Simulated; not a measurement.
## HfO2 (Fm-3m): free strain along [111] against strain, fitted and tested on a withheld row

System: HfO2 (Fm-3m), 2 O and 1 Hf in the cell. From the study “HfO2 (Fm-3m): modes against biaxial strain in the (111) plane”.

Method: DFT PBEsol, scalar-relativistic, plane waves, PAW; PAW set soft_1. Settings shared by all rows: cutoff 420 eV. Spin-orbit coupling is left out, which can matter for the heavy elements here. The PAW files were made for PBE; the program adapts parts of them to the functional of the run, but their partial waves stay those of PBE, an approximation that was not tested in this session. Only the zone centre was solved, so an instability at another wavevector cannot show here.

Stress is positive in compression; energies are extrapolated to zero smearing, and E0 is that at rest; the axis is the normal of the plane; the edges not held and the atoms are relaxed in each cell.

The table, with one value held back:

| strain (%) | free strain along [111] (%) |
| --- | --- |
| -4 | 5.387 |
| -3 | 3.920 |
| -2 | 2.546 |
| -1 | 1.244 |
| 0 | 0.000 |
| 1 | -1.195 |
| 2 | -2.347 |
| 3 | -3.459 |
| 4 | ? |

**Question.** Choose a law, fit it, and give the withheld free strain along [111] (strain = 4 %).

**Law.** A free edge answers a strain in proportion at first, so a cubic holds the ratio and its change. In symbols, y = c0 + c1 x + c2 x² + c3 x³, both in %, with free strain along [111] in %.

**Fit.** Least squares on 8 rows gives c0 = -0.0024567, c1 = -1.21573, c2 = 0.026017 and c3 = -0.0016869.

| strain (%) | computed | fit | computed − fit |
| --- | --- | --- | --- |
| -4 | 5.387 | 5.3847 | 0.0023 |
| -3 | 3.920 | 3.9244 | -0.0044 |
| -2 | 2.546 | 2.5466 | -0.0006 |
| -1 | 1.244 | 1.2410 | 0.0030 |
| 0 | 0.000 | -0.0025 | 0.0025 |
| 1 | -1.195 | -1.1939 | -0.0011 |
| 2 | -2.347 | -2.3433 | -0.0037 |
| 3 | -3.459 | -3.4610 | 0.0020 |

At zero strain the ratio is −c1 = 1.22, the biaxial relaxation ratio of this plane.

**Prediction.** At strain = 4 % the law predicts -4.5571 %. The computed value is -4.529 %, 0.0281 above the prediction (0.6 % of it). The row lies beyond the fitted rows, so this is an extrapolation. The miss is 10 times the rms residual of the fit, 0.0027.

Wall times in the study that this comes from, which may hold more runs than are used here (PBEsol, HfO2, 3 atoms, cutoff 420 eV), all on 4 threads of Intel Xeon Platinum 8559C (Emerald Rapids), shared host:

| run | k-mesh | runs | wall time |
| --- | --- | --- | --- |
| cell relaxation | 6×6×6 | 1 | 1.1 s |
| cell relaxation | 8×8×8 | 10 | 0.99 to 5 s each |
| DFPT phonons | 8×8×8 | 9 | 7.7 to 12 s each |

[Hosts, paths, dates, database ids (printed as entryN), source tags and the programs' standing remarks are cut or masked in the printed files.]
